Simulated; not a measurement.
# Grids, density cutoff and precision for a charged defect: V_O in Li2O (Fm-3m), part 2 of 2

Question: how much does the real-space grids and precision change the (+2/+1) level of V_O in Li2O (Fm-3m), and what does each choice cost? Model: a cell of 48 host atoms with 1 O taken out.

Plane-wave PAW DFT; relaxations with PBE, then single points with PBE, on supercells at fixed charge in a uniform background.

So far: Set-up; Relaxing both charge states, PBE.

## (3) First setting: xc grid 1, density cutoff 4×

Exchange and correlation are summed on a grid, and the density has a cutoff of its own. Both cost time, so it pays to know whether the level notices them.

The input, qp2.x1r4auto/input.yaml:

```yaml
crystal:
  checkpoint: "../qp2.relax_smeared.run"
  host: checkpoint
total_charge: 2
basis:
  ecutwfc: 420
  xc_grid: 1
  ecutrho_ratio: 4
  precision: auto
hamiltonian:
  xc: pbe
  pseudopotentials: { kind: paw, paw: { folder: soft_1 } }
kpoints:
  mp_grid: { grid: [1, 1, 1] }
scf:
  occupations: { method: fermi_dirac, width: 0.01 }
  max_iter: 100
output:
  forces: true
  charged_corrections:
    epsilon: 2.94
    static_epsilon: 7.44
    defect_position: [0.5, 0.25, 0.25]
  eigenvalues: true
checkpoint:
  write: "../qp2.x1r4auto.run"
  compress: false
  write_wavefunctions: false
  write_every: 100000
```

The run is started by

```bash
dft run input.yaml --threads 4 --pin off --max-ram 17899MiB --backend cpu --events-out ev --progress --plain --runs-dir out
```

Numbers of over 12 decimals in the logs are rounded to 6 here.

What it wrote:

```text
[...]
crystal.checkpoint: the structure is that of <dir>, a `relax` run, at its step 5: its result, under pbe at a charge of 2 e; 47 atoms read, 0 with a starting moment; no density is read with it (checkpoint.read); crystal.structure_sha256 for this input is
[...]
Crystal: 47 atoms, lattice volume = 395.902 Å³
Basis set: ecut = 420 eV, 7803 PW (Γ)
Bands: 139, of which v1, the nominal top of the filled ones, is band 92 counted from 1 (91 counted from 0)
Symmetry: 1 space group operations
[...]
k-points: 1
[...]
SCF iter   1: F=—  HF=-15118.880463 eV  |F-HF|=—  |Δ(HF+E_count)|=         —  Δρ=5.93e-2  dr2=1.58e1  ethr=3.10e-3  ⟨swp⟩=5.0  Hψ=542  notcnv=0  defer=22
[...]
SCF iter   4: F=—  HF=-15116.121531 eV  |F-HF|=—  |Δ(HF+E_count)|=   5.21e-2  Δρ=4.39e-3  dr2=6.64e-2  ethr=6.67e-5  ⟨swp⟩=2.0  Hψ=187  notcnv=0  defer=10
automatic band count: iteration 4 solves 106 bands in place of 139: the levels show a gap, and the empty bands left out lie too high to hold charge; the band table lists the bands solved (type scf.n_extra_bands for more)
SCF iter   5: F=—  HF=-15116.110819 eV  |F-HF|=—  |Δ(HF+E_count)|=   1.07e-2  Δρ=9.40e-4  dr2=3.47e-3  ethr=3.61e-5  ⟨swp⟩=2.0  Hψ=145  notcnv=0  defer=10
[...]
SCF iter   9: F=-15116.113403 eV  HF=-15116.113403 eV  |F-HF|=1.11e-8  |Δ(HF+E_count)|=   6.02e-7  Δρ=4.34e-6  dr2=5.93e-8  ethr=5.43e-11  ⟨swp⟩=10.0  Hψ=448  notcnv=0
SCF 1 converged in 9 iterations: F = -15116.113403 eV  dr2 = 5.93e-8
[...]
SCF converged after 9 iterations
Free energy (F): -15116.113403 eV
[...]
Internal energy: -15116.113403 eV  (E = F + TS)
E sigma→0 (E₀):  -15116.113403 eV
Fermi energy:    4.090828 eV
[...]
--- Forces (eV/Å), atoms counted from 1 ---
  atom   1  Li     0.00521613    -0.00006595     0.00465580
  atom   2  Li     0.00283414     0.00378216    -0.00108048
  [... 2 atoms left out ...]
  atom   5  Li     0.00980807     0.00984564     0.01058763
  [... 4 atoms left out ...]
  atom  10  Li    -0.01093475    -0.01003375     0.01056538
  atom  11  Li    -0.01099069     0.00896874    -0.01194154
  [... 2 atoms left out ...]
  atom  14  Li     0.00929725    -0.01020887    -0.00863347
  [... 7 atoms left out ...]
  atom  22  Li    -0.01644531     0.01143124     0.01056379
  [... 2 atoms left out ...]
  atom  25  Li     0.01308922    -0.00712137     0.01011869
  atom  26  Li     0.01234172     0.00789002    -0.01248140
  [... 4 atoms left out ...]
  atom  31  Li    -0.01102017    -0.01143436    -0.01071997
  [... 3 atoms left out ...]
  atom  35  O      0.00025989     0.01148574     0.01174999
  [... 11 atoms left out ...]
  atom  47  O      0.01035942     0.00028097     0.01108515
  max |Σ_I F_I| component: 8.41e-6 eV/Å
--- Charged-cell corrections in eV (Makov–Payne, q = +2.000 e, ε = 2.940 of the electrons, 7.440 with the ions) ---
[...]
E_corr1          = +3.853351  (monopole, q²α_M/2εL)
  F Makov-Payne    = n/a  (the rows are of the electrons' constant alone; dft place-levels tells what screens the charge)
[...]
--- Band table (eV) ---
[...]
```

The job ended after 1.7 s (4 threads of Arm Neoverse V2, shared host; peak memory 0.44 GiB; 5.5 s of CPU time).

In the SCF lines HF is the Harris–Foulkes energy and dr2 the Hartree energy of the density residual, in eV; the loop may stop once dr2 is under the threshold and the program's other checks hold. Hψ counts applications of the Hamiltonian.

Both charges and the host at this setting go to place-levels, which corrects for the image charge and aligns the potentials.

The input, levels.x1r4auto.yaml:

```yaml
host:
  run: host.x1r4auto.run
  levels_from: { run: edges.x1r4auto.run }
states: [qp1_M1.x1r4auto.run, qp2.x1r4auto.run]
geometry_from:
  qp1_M1.x1r4auto.run: qp1_M1.relax.run
  qp2.x1r4auto.run: qp2.relax_smeared.run
```

The run is started by

```bash
dft place-levels levels.x1r4auto.yaml -- --threads 4 --pin off --max-ram 17899MiB
```

What it wrote:

```text
(+2/+1) 0.893 eV above the valence edge, 4.092 eV under the conduction edge
  edges by pbe of host.levels_from (edges.x1r4auto.run), its mesh sampled to repeats of 32.71 Å (the valence edge -0.038 eV and the conduction edge -0.019 eV from those of the host's own run), gap 4.985 eV; the host is sampled to repeats of 8.01 Å
  the defect's cells are sampled to repeats of 8.01 Å, like sampling
  charge +2: -15115.1116 eV with its correction of +1.002 eV, at epsilon 7.44, aligned at sites: -0.2605 eV, mean over 3 atomic sites at or beyond 4.01 Å from the defect at [0.5000, 0.2500, 0.2500], with +0.000000 for the charge's moments and without [...]
[...]
of states[1] (qp2.x1r4auto.run): how wide its charge is, is not read beside other atoms or cores, and a band state would take no correction. [...]
  of states[0] (qp1_M1.x1r4auto.run): how wide its charge is, is not read beside other atoms or cores, and a band state would take no correction. [...]
```

Elapsed: 0.14 s, on 4 threads.

At this setting the gap is 4.985 eV and (+2/+1) lies 0.893 eV above the valence top.

## (4) The other settings

In the defect's inputs only the studied keys change. One input of each further setting:

qp2.x2r4auto/input.yaml, as its differences from qp2.x1r4auto/input.yaml of step 3:

```diff
@@ -6,3 +6,3 @@
   ecutwfc: 420
-  xc_grid: 1
+  xc_grid: 2
   ecutrho_ratio: 4
@@ -25,3 +25,3 @@
 checkpoint:
-  write: "../qp2.x1r4auto.run"
+  write: "../qp2.x2r4auto.run"
   compress: false
```

qp2.x3r4auto/input.yaml, as its differences from qp2.x2r4auto/input.yaml of step 4:

```diff
@@ -6,3 +6,3 @@
   ecutwfc: 420
-  xc_grid: 2
+  xc_grid: 3
   ecutrho_ratio: 4
@@ -25,3 +25,3 @@
 checkpoint:
-  write: "../qp2.x2r4auto.run"
+  write: "../qp2.x3r4auto.run"
   compress: false
```

qp2.x2r6auto/input.yaml, as its differences from qp2.x3r4auto/input.yaml of step 4:

```diff
@@ -6,4 +6,4 @@
   ecutwfc: 420
-  xc_grid: 3
-  ecutrho_ratio: 4
+  xc_grid: 2
+  ecutrho_ratio: 6
   precision: auto
@@ -25,3 +25,3 @@
 checkpoint:
-  write: "../qp2.x3r4auto.run"
+  write: "../qp2.x2r6auto.run"
   compress: false
```

qp2.x2r9auto/input.yaml, as its differences from qp2.x2r6auto/input.yaml of step 4:

```diff
@@ -7,3 +7,3 @@
   xc_grid: 2
-  ecutrho_ratio: 6
+  ecutrho_ratio: 9
   precision: auto
@@ -25,3 +25,3 @@
 checkpoint:
-  write: "../qp2.x2r6auto.run"
+  write: "../qp2.x2r9auto.run"
   compress: false
```

qp2.x2r4f64/input.yaml, as its differences from qp2.x2r9auto/input.yaml of step 4:

```diff
@@ -7,4 +7,4 @@
   xc_grid: 2
-  ecutrho_ratio: 9
-  precision: auto
+  ecutrho_ratio: 4
+  precision: f64
 hamiltonian:
@@ -25,3 +25,3 @@
 checkpoint:
-  write: "../qp2.x2r9auto.run"
+  write: "../qp2.x2r4f64.run"
   compress: false
```

qp2.x1r3auto/input.yaml, as its differences from qp2.x2r4f64/input.yaml of step 4:

```diff
@@ -6,5 +6,5 @@
   ecutwfc: 420
-  xc_grid: 2
-  ecutrho_ratio: 4
-  precision: f64
+  xc_grid: 1
+  ecutrho_ratio: 3
+  precision: auto
 hamiltonian:
@@ -25,3 +25,3 @@
 checkpoint:
-  write: "../qp2.x2r4f64.run"
+  write: "../qp2.x1r3auto.run"
   compress: false
```

## (5) Result against cost

Times of the states on 4 threads of Arm Neoverse V2, shared host; the host is run again at each setting:

| real-space grids and precision | gap (eV) | (+2/+1) above the valence top (eV) | under the conduction bottom (eV) | level less that at xc grid 2, density cutoff 9× (meV) | time, both charge states | time, host and placing | peak memory of a state (GiB) |
| --- | --- | --- | --- | --- | --- | --- | --- |
| xc grid 1, density cutoff 4× | 4.985 | 0.893 | 4.092 | 0 | 5.4 s | 3 s | 0.6 |
| xc grid 2, density cutoff 4× | 4.985 | 0.893 | 4.092 | 0 | 6.1 s | 3.3 s | 0.6 |
| xc grid 3, density cutoff 4× | 4.985 | 0.893 | 4.092 | 0 | 8.1 s | 3.4 s | 0.7 |
| xc grid 2, density cutoff 6× | 4.985 | 0.893 | 4.092 | 0 | 7.2 s | 3.3 s | 0.8 |
| xc grid 2, density cutoff 9× | 4.985 | 0.893 | 4.092 | 0 | 9.1 s | 3.8 s | 1.0 |
| xc grid 2, density cutoff 4×, double precision | 4.985 | 0.893 | 4.092 | 0 | 7.8 s | 3.2 s | 0.6 |
| xc grid 1, density cutoff 3× | 4.985 | 0.891 | 4.094 | -2 | 5.9 s | 3.5 s | 0.5 |

## (6) Summary of results

```json
{
 "(plus 2/plus 1) level, xc grid 1, density cutoff 4×": "0.89 eV",
 "(plus 2/plus 1) level, xc grid 2, density cutoff 4×": "0.89 eV",
 "(plus 2/plus 1) level, xc grid 3, density cutoff 4×": "0.89 eV",
 "(plus 2/plus 1) level, xc grid 2, density cutoff 6×": "0.89 eV",
 "(plus 2/plus 1) level, xc grid 2, density cutoff 9×": "0.89 eV",
 "(plus 2/plus 1) level, xc grid 2, density cutoff 4×, double precision": "0.89 eV",
 "(plus 2/plus 1) level, xc grid 1, density cutoff 3×": "0.89 eV"
}
```

Over the settings in the table the level spans 0.002 eV; 6 of the 6 other distinct settings kept lie within 0.02 eV of the reference (xc grid 2, density cutoff 9×, 0.89 eV); times on a shared host scatter too much to rank them. Only the charges +1 and +2 were run, each from one start, so (+2/+1) need not be a change between stable states. The program calls the alignment of potentials doubtful in this cell, and the corrections (1.00 and 0.15 eV for the two states) enter the level by their difference, 0.85 eV: its value is uncertain, though the differences between settings are less so. What this leaves open: sampling at the zone centre alone can move energies of charged and open-shell states by tenths of an eV or more in cells of this size; the images are only 8.0 Å apart; PBE makes the gap too small and tends to spread out bound carriers.

[Logs are printed without paths, hosts, clocks, repeated set-up lines and the standing remarks that a program may print on its own settings, such as how far it seeks lower states.]

[Hosts, paths, dates, database ids (printed as entryN), source tags and the programs' standing remarks are cut or masked in the printed files.]

[Where a table of states has a column of steps, it counts the stored structures, which are thinned; the runs took as many ionic steps or more.]

[For some hosts the program warned that the k-mesh of the response run may be too coarse for force constants and the static dielectric constant; such warnings are not shown here.]
